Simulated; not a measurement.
# Magnetic state of CaMn2As2 from several starts, part 2 of 2

Wanted: the moments of CaMn2As2 and the energy of each order that was tried.

Plane-wave spin-polarised DFT; first run at PBE; each input names its own settings.

So far, largest site moment (μB): step 2 (start 1: ferro ++) 2.51; step 3 (order 2, typed as antiferro q=(0,1/2,0) +−−+) 3.22.

## Step 4: Start 3: antiferro +−

Level of this step: PBE; plane-wave spin-polarised DFT, collinear, PAW, self-consistent single point; PAW set soft_1.

A self-consistent run from these starting moments shows which magnetic state they lead to.

File input.yaml:

```yaml
crystal:
  lattice:
    - [4.0003377127, 0.0, 0.0]
    - [-2.0001688564, 3.4643940829, 0.0]
    - [0.0, 0.0, 6.995535]
  atoms:
    - { symbol: Ca, position: [0.0, 0.0, 0.0] }
    - { symbol: Mn, position: [0.33333333, 0.66666667, 0.615869], spin: 3.5 }
    - { symbol: Mn, position: [0.66666667, 0.33333333, 0.384131], spin: -3.5 }
    - { symbol: As, position: [0.66666667, 0.33333333, 0.729099] }
    - { symbol: As, position: [0.33333333, 0.66666667, 0.270901] }
magnetization:
  spin_polarized: true
kpoints:
  mp_grid: { grid: [10, 10, 6] }
hamiltonian:
  xc: pbe
  pseudopotentials: { kind: paw, paw: { folder: soft_1 } }
scf:
  occupations: { method: fermi_dirac, width: 0.05 }
  lower_state_search: "off"
checkpoint:
  write: ground.run
  compress: false
  write_wavefunctions: false
  write_every: 100000
```

Started as:

```bash
$ dft run input.yaml --threads 4 --pin off --max-ram 8192MiB --backend cpu --events-out ev --progress --plain --runs-dir out
```

Numbers of over 12 decimals in the logs are rounded to 6 here.

The log of the run:

```text
[...]
Crystal: 5 atoms, lattice volume = 96.949 Å³
Basis set: ecut = 420 eV, 1919 PW (Γ)
Bands: 47, of which v1, the nominal top of the filled ones, is band 35 counted from 1 (34 counted from 0)
Symmetry: 6 space group operations
[...]
k-points: 72 of 600 (time reversal used)
[...]
Starting moments: Σ|m| = 7 μB on 2 of 5 sites
[...]
Absolute magnetization: 7.3431 μB (∫|ρ↑−ρ↓|, with the PAW one-centre terms)
[...]
Per-site moments (μB) at R_I (Å): [(4.713978771042569e-7, 1.232376), (3.172945, 0.995460), (-3.172936, 0.995460), (-0.012833, 0.995460), (0.012831, 0.995460)]
Free energy (F): -19329.553598 eV
[...]
Internal energy: -19329.530872 eV  (E = F + TS)
E sigma→0 (E₀):  -19329.542235 eV
Entropy (-TS):   -0.022726 eV (-4.545 meV/atom)
Fermi energy:    11.264026 eV
[...]
[key lines of the parts left out:]
SCF converged after 19 iterations
Magnetization: 0.0000 μB (35.0000 up, 35.0000 down)
```

The job ended after 23 s (4 threads of Arm Neoverse V2, shared host; peak memory 0.8 GiB).

Site moment by atom:

```csv
atom,site moment (μB)
Ca1,0.00
Mn2,3.17
Mn3,-3.17
As4,-0.01
As5,0.01
```

The run ends antiferromagnetic, with moments up to 3.17 μB, 79.6 meV an atom below the first run in free energy.

## Step 5: Start 4: antiferro q=(0,1/2,0) +−+−

This order needs a doubled cell of 10 atoms.

input.yaml, the sections that differ from step 4:

```yaml
crystal:
  lattice:
    - [4.0003377127, 0.0, 0.0]
    - [-4.0003377128, 6.9287881658, 0.0]
    - [0.0, 0.0, 6.995535]
  atoms:
    - { symbol: Ca, position: [0.0, 0.0, 0.0] }
    - { symbol: Ca, position: [0.0, 0.5, 0.0] }
    - { symbol: Mn, position: [0.33333333, 0.333333335, 0.615869], spin: 3.5 }
    - { symbol: Mn, position: [0.33333333, 0.833333335, 0.615869], spin: -3.5 }
    - { symbol: Mn, position: [0.66666667, 0.166666665, 0.384131], spin: 3.5 }
    - { symbol: Mn, position: [0.66666667, 0.666666665, 0.384131], spin: -3.5 }
    - { symbol: As, position: [0.66666667, 0.166666665, 0.729099] }
    - { symbol: As, position: [0.66666667, 0.666666665, 0.729099] }
    - { symbol: As, position: [0.33333333, 0.333333335, 0.270901] }
    - { symbol: As, position: [0.33333333, 0.833333335, 0.270901] }
kpoints:
  mp_grid: { grid: [10, 5, 6] }
# magnetization, hamiltonian, scf, checkpoint: as in step 4
```

The log of the run:

```text
[...]
Crystal: 10 atoms, lattice volume = 193.899 Å³
Basis set: ecut = 420 eV, 3817 PW (Γ)
Bands: 93, of which v1, the nominal top of the filled ones, is band 70 counted from 1 (69 counted from 0)
Symmetry: 4 space group operations
[...]
k-points: 96 of 300
[...]
Starting moments: Σ|m| = 14 μB on 4 of 10 sites
[...]
Free energy (F): -38658.469152 eV
[...]
Internal energy: -38658.411773 eV  (E = F + TS)
E sigma→0 (E₀):  -38658.440462 eV
Entropy (-TS):   -0.057379 eV (-5.738 meV/atom)
Fermi energy:    10.972846 eV
[...]
[key lines of the parts left out:]
SCF converged after 14 iterations
Magnetization: 0.0000 μB (70.0000 up, 70.0000 down)
```

Run time: 26 s. Hardware: 4 threads; peak memory 2.1 GiB.

The run ends antiferromagnetic, with moments up to 2.92 μB, 15.8 meV an atom below the first run in free energy.

## Step 6: The states side by side

Lowest of the starts tried; no proof of the ground state. Ranking, by row:

```csv
typed order,final state,order kept,energy over the lowest (meV an atom),energy (meV a magnetic atom),largest moment (μB),net moment (μB a cell),atoms
antiferro +-,antiferromagnetic,yes,0,0,3.173,0,5
"antiferro q=(0,1/2,0) +--+",antiferromagnetic,yes,30.97,77.42,3.221,0,10
"antiferro q=(0,1/2,0) +-+-",antiferromagnetic,yes,63.8,159.5,2.916,0,10
ferro ++,ferromagnetic,yes,79.63,199.1,2.515,5.227,5
```

## Step 7: Against a Heisenberg model

Couplings from a run on the lowest state (constrained moments), the nearest shells, then any above a tenth of the largest J:

```csv
pair,distance (Å),mean J (meV),range within the shell (meV)
Mn–Mn,2.82,-35.1,0
Mn–Mn,4.00,-15.1,0
Mn–Mn,4.90,-4.52,0
Mn–Mn,5.85,-0.173,0
Mn–Mn,6.32,-1.92,0
Mn–Mn,6.93,-0.434,0
Mn–Mn,7.00,1.26,0
Mn–Mn,7.09,-2.15,0
```

With E = −Σ J e·e over ordered pairs, summed pair by pair out to 11.66 Å, the orders cost (meV a magnetic atom):

```csv
typed order,self-consistent,from the couplings
antiferro +-,0.0,0.0
"antiferro q=(0,1/2,0) +--+",77.4,-16.0
"antiferro q=(0,1/2,0) +-+-",159.5,22.3
ferro ++,199.1,261.1
```

## Step 8: Summary of results

```json
{
 "lowest state found": "antiferromagnetic (typed antiferro +−)",
 "largest site moment in that state": "3.17 μB",
 "net moment a cell in that state": "0 μB",
 "next state": "antiferromagnetic, 77.4 meV a magnetic atom higher"
}
```

Of the runs that finished, the antiferromagnetic state from the start «antiferro +−» lies lowest, with moments up to 3.17 μB, 77 meV a magnetic atom below the next, another antiferromagnetic state. A coupling run on the lowest state with moments reads a negative rotation (-34 meV a cell at q = (0.00, -0.50, -0.50) of its cell, a point of a coarse mesh), so another order, collinear or not, may lie lower; for orders in the ranking the self-consistent energies outweigh this reading. The couplings rank the orders otherwise than the self-consistent runs; why was not tested.

What this leaves open: Only free energies at a smearing of 0.05 eV are compared; with states at the Fermi level the differences shift at zero width. Only 4 distinct collinear end states were compared; further patterns, canted and longer-period orders are not in the ranking. The cell is a computed entry of a database, at its computed volume; whether it is the phase that this substance takes at low temperature was not checked, so the results belong to this structure alone. The program's own search for lower states was off in the run that this rests on.

[Logs and program files are shortened in this print: banners, set-up blocks, solver, clock and traceback lines can be left out without a mark of their own.]

[Logs are printed without paths, hosts, clocks, repeated set-up lines and the standing remarks that a program may print on its own settings, such as how far it seeks lower states.]

[Hosts, paths, dates, database ids (printed as entryN), source tags and the programs' standing remarks are cut or masked in the printed files.]

[Where a cell is said to come from a database of computed structures, the database is the Materials Project.]
